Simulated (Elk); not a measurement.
# As: what the settings do to the optical spectrum

Aim: to see which settings the spectrum of As depends on, and what each costs. The cell comes from an older database entry, whose edges can differ from later determinations, mostly by under a per cent.

Calculated with Elk 11.2.3 (patched build); DFT, LDA, all-electron APW+lo, Dirac cores, scalar-relativistic bands, independent-particle optical response without local fields.

The database entry behind the starting cell differs from later determinations by our own check (old inner coordinate), so it need not match the best structure at ambient conditions.

## 1. The structure

Symmetry: R-3m, No. 166, trigonal system. The conventional cell has a = 3.762 Å, b = 3.762 Å, c = 10.542 Å, α = 90.00°, β = 90.00°, γ = 120.00°. As has 3 As at 2.51 Å nearest.

## 2. Ground state

The self-consistent density comes first; it also tells whether there is a gap, which decides the occupations and the need for a Drude term.

This step: DFT, LDA, all-electron APW+lo, Dirac cores, scalar-relativistic bands, ground state (Elk 11.2.3 (patched build)).

elk.in reads:

```
tasks
  0
  120

xctype
  3

nempty
  12

lorbcnd
  .true.

rgkmax
  7.0

swidth
  0.0018375

maxscl
  100

epsengy
  1e-05

sppath
  './'

avec
  3.554191034552 2.052013150519 6.640614754571
  -3.554191034552 2.052013150519 6.640614754571
  0.000000000000 -4.104026301132 6.640614754542

atoms
  1
  'As.in'
  2
  0.226000000000 0.226000000000 0.226000000000   0.000 0.000 0.000
  0.774000000000 0.774000000000 0.774000000000   0.000 0.000 0.000

ngridk
  10 10 10
```

Started as:

```bash
$ OMP_NUM_THREADS=4 elk
```

Numbers of over 12 decimals in the logs are rounded to 6 here.

The program printed:

```text
┌─────────────────────────┐
│ Elk code version 11.2.3 │
└─────────────────────────┘

All units are atomic (Hartree, Bohr, etc.)

┌─────────────────────────────────────────────────┐
│ Ground-state run starting from atomic densities │
└─────────────────────────────────────────────────┘

Lattice vectors :
   3.554191035       2.052013151       6.640614755
  -3.554191035       2.052013151       6.640614755
   0.000000000      -4.104026301       6.640614755

Reciprocal lattice vectors :
  0.8839121541      0.5103269201      0.3153917491
[...]
interstitial                :    3.437237613
 muffin-tins (core leakage)
  species : 1 (As)
   atom 1                    :    31.28138119     (  0.1999057828E-03)
   atom 2                    :    31.28138119     (  0.1999057828E-03)
 total in muffin-tins        :    62.56276239
 total calculated charge     :    65.99922748
 total charge                :    66.00000000
 error                       :   0.7725161829E-03

┌──────────────────────────────┐
│ Self-consistent loop stopped │
└──────────────────────────────┘

Warning : core states of species 1 leak from the muffin-tin :   0.1999057828E-03

Wrote STATE.OUT
[key lines of the parts left out:]
total energy                :     -4516.1353077752
```

Wall time 13 s (4 threads of Arm Neoverse V1, shared host); peak memory 0.08 GiB.

This step gave:

| Property | Result |
| --- | --- |
| total energy | -4516 Ha |
| Fermi energy | 6.463 eV |
| DOS at the Fermi level | 0.2354 states/eV/cell |

There are states at the Fermi level within the smearing, so the occupations stay smeared and the carriers get a Drude term.

## 3. Independent particles

The spectrum is a sum over vertical transitions between filled and empty bands at the fixed density, so many empty bands are needed.

This step: DFT, LDA, all-electron APW+lo, Dirac cores, scalar-relativistic bands, independent-particle optical response without local fields (Elk 11.2.3 (patched build)).

elk.in: that of step 2 with these lines changed.

```diff
@@ -1,4 +1,10 @@
 tasks
-  0
-  120
+  121
+
+optcomp
+  1 1
+  3 3
+
+intraband
+  .true.
 
@@ -17,9 +23,7 @@
 swidth
-  0.0018375
+  0.0055124
 
-maxscl
-  100
-
-epsengy
-  1e-05
+wplot
+  400 100 0
+  0.0 0.58799
```

Started as:

```bash
$ OMP_NUM_THREADS=4 elk
```

The program printed:

```text
┌─────────────────────────────────┐
│ Elk code version 11.2.3 started │
└─────────────────────────────────┘

┌────────────────────┐
│ Current task : 121 │
└────────────────────┘
Info(checkmt): changed muffin-tin radius of species 1 (As) from   2.4000 to   2.3431

Info(dielectric):
 dielectric tensor written to EPSILON_ij.OUT
 optical conductivity written to SIGMA_ij.OUT
 plasma frequency written to PLASMA_ij.OUT
 for components
  i = 1, j = 1
  i = 3, j = 3

┌──────────────────┐
│ Elk code stopped │
└──────────────────┘
```

Run time: 2.7 s. Hardware: 4 threads; peak memory 0.03 GiB.

Read-outs, printed or worked out from the files:

- Drude plasma energy, first axis: 2.708 eV

The Im ε has structure finer than the step of the table below, so its rows give means over 0.5 eV, whole bins alone (the curve runs from 0.32 to 16.0 eV). Peaks (eV: height): E ∥ x 0.72: 46.1, 1.28: 41.2, 1.80: 55.5; E ∥ z 1.84: 32.5, 2.92: 35.9.

Sum at mesh points, not converged in k. Table of Im ε by photon energy; means over each step:

```csv
photon energy (eV),E ∥ x,E ∥ z
1.0,34.0,10.2
1.5,41.8,18.3
2.0,36.3,21.8
2.5,24.7,22.1
3.0,23.4,34.0
3.5,18.2,23.0
4.0,14.3,15.9
4.5,9.94,9.87
5.0,8.67,7.69
5.5,8.47,6.35
6.0,5.95,5.56
6.5,3.77,3.66
7.0,2.67,2.67
7.5,2.24,2.83
8.0,2.47,3.77
8.5,2.62,4.22
9.0,2.64,3.28
9.5,1.99,2.57
10.0,1.68,2.11
10.5,1.35,1.97
11.0,1.09,1.41
11.5,1.04,1.32
12.0,0.869,1.15
12.5,0.765,0.971
13.0,0.614,0.814
13.5,0.564,0.777
14.0,0.559,0.706
14.5,0.505,0.642
15.0,0.456,0.518
15.5,0.407,0.482
```

## 4. Ground state with PBE

The potential changes, so the ground state is converged anew from the last density.

This step: DFT, PBE, all-electron APW+lo, Dirac cores, scalar-relativistic bands, ground state (Elk 11.2.3 (patched build)).

elk.in: that of step 3 with these lines changed.

```diff
@@ -1,13 +1,7 @@
 tasks
-  121
-
-optcomp
-  1 1
-  3 3
-
-intraband
-  .true.
+  1
+  120
 
 xctype
-  3
+  20
 
@@ -23,7 +17,9 @@
 swidth
-  0.0055124
+  0.0018375
 
-wplot
-  400 100 0
-  0.0 0.58799
+maxscl
+  100
+
+epsengy
+  1e-05
```

Started as:

```bash
$ OMP_NUM_THREADS=4 elk
```

The program printed:

```text
0693145
 electron-nuclear            :     -9786.4166993560
 Hartree                     :      1394.9821487716
 Madelung                    :     -5466.7795674126
 xc potential                :     -215.76387358505
 exchange                    :     -164.36693522375
 correlation                 :     -3.244178
 electron entropic           :    -0.67103786544044E-04
 total energy                :     -4520.4810201123

Density of states at Fermi energy :    6.400136573
 (states/Hartree/unit cell)

[...]
interstitial                :    3.456151867
 muffin-tins (core leakage)
  species : 1 (As)
   atom 1                    :    31.27192407     (  0.2003241410E-03)
   atom 2                    :    31.27192407     (  0.2003241410E-03)
 total in muffin-tins        :    62.54384813
 total calculated charge     :    65.99922856
 total charge                :    66.00000000
 error                       :   0.7714438221E-03

┌──────────────────────────────┐
│ Self-consistent loop stopped │
└──────────────────────────────┘

Warning : core states of species 1 leak from the muffin-tin :   0.2003241410E-03

Wrote STATE.OUT
[key lines of the parts left out:]
total energy                :     -4522.1886391298
```

Wall time 16 s (4 threads); peak memory 0.11 GiB.

Read-outs, printed or worked out from the files:

- total energy: -4522 Ha
- Fermi energy: 6.840 eV
- DOS at the Fermi level: 0.2157 states/eV/cell

## 5. Functional PBE

Another local or semilocal functional on the same cell shows how much of the result is the choice of functional.

This step: DFT, PBE, all-electron APW+lo, Dirac cores, scalar-relativistic bands, independent-particle optical response without local fields (Elk 11.2.3 (patched build)).

elk.in: that of step 4 with these lines changed.

```diff
@@ -1,4 +1,10 @@
 tasks
-  1
-  120
+  121
+
+optcomp
+  1 1
+  3 3
+
+intraband
+  .true.
 
@@ -17,9 +23,7 @@
 swidth
-  0.0018375
+  0.0055124
 
-maxscl
-  100
-
-epsengy
-  1e-05
+wplot
+  400 100 0
+  0.0 0.58799
```

Started as:

```bash
$ OMP_NUM_THREADS=4 elk
```

The program printed:

```text
┌─────────────────────────────────┐
│ Elk code version 11.2.3 started │
└─────────────────────────────────┘

Info(readinput): the functional depends on the density's gradient
 muffin-tin radial points multiplied by    2.00000
 (not where nrmtscf is given)

┌────────────────────┐
│ Current task : 121 │
└────────────────────┘
Info(checkmt): changed muffin-tin radius of species 1 (As) from   2.4000 to   2.3431

Info(dielectric):
 dielectric tensor written to EPSILON_ij.OUT
 optical conductivity written to SIGMA_ij.OUT
 plasma frequency written to PLASMA_ij.OUT
 for components
  i = 1, j = 1
  i = 3, j = 3

┌──────────────────┐
│ Elk code stopped │
└──────────────────┘
```

Wall time 2.8 s (4 threads); peak memory 0.03 GiB.

Read-outs, printed or worked out from the files:

- Drude plasma energy, first axis: 2.561 eV

The Im ε, E ∥ x has structure finer than the step of the table below, so its rows give means over 0.5 eV, whole bins alone (the curve runs from 0.32 to 16.0 eV). Peaks (eV: height): base run 0.72: 46.1, 1.28: 41.2, 1.80: 55.5; functional PBE 0.72: 41.4, 1.84: 52.3.

The runs together, line E ∥ x. The Im ε, E ∥ x by photon energy; means over each step:

```csv
photon energy (eV),base run,functional PBE
1.0,34.0,31.6
1.5,41.8,39.1
2.0,36.3,37.3
2.5,24.7,23.9
3.0,23.4,23.4
3.5,18.2,18.7
4.0,14.3,14.7
4.5,9.94,10.4
5.0,8.67,8.89
5.5,8.47,8.57
6.0,5.95,6.17
6.5,3.77,3.94
7.0,2.67,2.75
7.5,2.24,2.26
8.0,2.47,2.46
8.5,2.62,2.59
9.0,2.64,2.69
9.5,1.99,1.98
10.0,1.68,1.71
10.5,1.35,1.38
11.0,1.09,1.08
11.5,1.04,1.05
12.0,0.869,0.873
12.5,0.765,0.768
13.0,0.614,0.622
13.5,0.564,0.561
14.0,0.559,0.558
14.5,0.505,0.500
15.0,0.456,0.452
15.5,0.407,0.410
```

The Drude plasma energy along the first axis goes from 2.71 to 2.56 eV, at about the same cost with the bands' step included (this step alone took 2.8 s, against 2.7 s).

## 6. Ground state with TB-mBJ

This step: DFT, mBJ, all-electron APW+lo, Dirac cores, scalar-relativistic bands, ground state (Elk 11.2.3 (patched build)).

elk.in: that of step 5 with these lines changed.

```diff
@@ -1,13 +1,10 @@
 tasks
-  121
-
-optcomp
-  1 1
-  3 3
-
-intraband
-  .true.
+  1
+  120
 
 xctype
-  20
+  100 208 12
+
+metagga
+  .true.
 
@@ -23,7 +20,9 @@
 swidth
-  0.0055124
+  0.0018375
 
-wplot
-  400 100 0
-  0.0 0.58799
+maxscl
+  100
+
+epsengy
+  1e-05
```

Started as:

```bash
$ OMP_NUM_THREADS=4 elk
```

The program printed:

```text
         :     -5471.0876008708
 xc potential                :     -222.40294576657
 exchange                    :      0.000000
 correlation                 :      0.000000
 electron entropic           :    -0.61848751787088E-04
 total energy                :     -4350.3845823723

Density of states at Fermi energy :    5.851285485
 (states/Hartree/unit cell)

Estimated indirect band gap :   0.2076479676E-02
 from k-point 35 to k-point 75
Estimated direct band gap   :   0.2611669555E-01
 at k-point 6

Charges :
[...]
muffin-tins (core leakage)
  species : 1 (As)
   atom 1                    :    31.26210905     (  0.1811140178E-03)
   atom 2                    :    31.26210905     (  0.1811140178E-03)
 total in muffin-tins        :    62.52421810
 total calculated charge     :    65.99915093
 total charge                :    66.00000000
 error                       :   0.8490717497E-03

Tran-Blaha '09 constant c :    1.195590267

┌──────────────────────────────┐
│ Self-consistent loop stopped │
└──────────────────────────────┘

Warning : core states of species 1 leak from the muffin-tin :   0.1811140178E-03

Wrote STATE.OUT
[key lines of the parts left out:]
total energy                :     -4354.2551550612
```

Run time: 69 s. Hardware: 4 threads; peak memory 0.17 GiB; 4.2 min of CPU time.

This step gave:

- Fermi energy: 7.259 eV
- DOS at the Fermi level: 0.1604 states/eV/cell

## 7. Functional TB-mBJ

TB-mBJ opens gaps towards measured values at semilocal cost, and tends to narrow the bands.

This step: DFT, mBJ, all-electron APW+lo, Dirac cores, scalar-relativistic bands, independent-particle optical response without local fields (Elk 11.2.3 (patched build)).

elk.in: that of step 6 with these lines changed.

```diff
@@ -1,4 +1,10 @@
 tasks
-  1
-  120
+  121
+
+optcomp
+  1 1
+  3 3
+
+intraband
+  .true.
 
@@ -20,9 +26,7 @@
 swidth
-  0.0018375
+  0.0055124
 
-maxscl
-  100
-
-epsengy
-  1e-05
+wplot
+  400 100 0
+  0.0 0.58799
```

Started as:

```bash
$ OMP_NUM_THREADS=4 elk
```

The program printed:

```text
┌─────────────────────────────────┐
│ Elk code version 11.2.3 started │
└─────────────────────────────────┘

Info(readinput): parameters set by metagga option
 lmaxi : 2
 gmaxvr :    16.00000000
 nrmtscf :    3.000000000
 msmgmt : 4
 epspot :    1000000.000
 epsengy :   0.1000000000E-05
 rminall :   0.1000000000E-04

┌────────────────────┐
│ Current task : 121 │
└────────────────────┘
Info(checkmt): changed muffin-tin radius of species 1 (As) from   2.4000 to   2.3431

Info(dielectric):
 dielectric tensor written to EPSILON_ij.OUT
 optical conductivity written to SIGMA_ij.OUT
 plasma frequency written to PLASMA_ij.OUT
 for components
  i = 1, j = 1
  i = 3, j = 3

┌──────────────────┐
│ Elk code stopped │
└──────────────────┘
```

Wall time 2.8 s (4 threads); peak memory 0.04 GiB.

This step gave:

* Drude plasma energy, first axis: 2.157 eV

TB-mBJ gaps from this build of Elk lie 0.1 to 0.25 eV off published all-electron values in test cases.

The Im ε, E ∥ x has structure finer than the step of the table below, so its rows give means over 0.5 eV, whole bins alone (the curve runs from 0.32 to 16.0 eV). Peaks (eV: height): base run 0.72: 46.1, 1.28: 41.2, 1.80: 55.5; functional TB-mBJ 0.96: 25.5, 2.08: 38.3.

The runs together, line E ∥ x. The Im ε, E ∥ x by photon energy; means over each step:

```csv
photon energy (eV),base run,functional TB-mBJ
1.0,34.0,20.4
1.5,41.8,27.5
2.0,36.3,35.3
2.5,24.7,21.3
3.0,23.4,21.5
3.5,18.2,21.4
4.0,14.3,15.0
4.5,9.94,12.5
5.0,8.67,9.45
5.5,8.47,8.66
6.0,5.95,7.42
6.5,3.77,5.46
7.0,2.67,3.34
7.5,2.24,2.55
8.0,2.47,2.37
8.5,2.62,2.52
9.0,2.64,2.78
9.5,1.99,2.12
10.0,1.68,1.85
10.5,1.35,1.57
11.0,1.09,1.11
11.5,1.04,1.10
12.0,0.869,0.935
12.5,0.765,0.789
13.0,0.614,0.666
13.5,0.564,0.576
14.0,0.559,0.570
14.5,0.505,0.519
15.0,0.456,0.452
15.5,0.407,0.433
```

The Drude plasma energy along the first axis goes from 2.71 to 2.16 eV, at 4.5 times the base run's time with the bands' step included (this step alone took 2.8 s, against 2.7 s).

[end of part 1 of 2]

[Machine, clock and banner lines and Python warnings are left out of the logs.]

[Logs are printed without paths, hosts, clocks, repeated set-up lines and the standing remarks that a program may print on its own settings, such as how far it seeks lower states.]

[Hosts, paths, dates, database ids (printed as entryN), source tags and the programs' standing remarks are cut or masked in the printed files.]
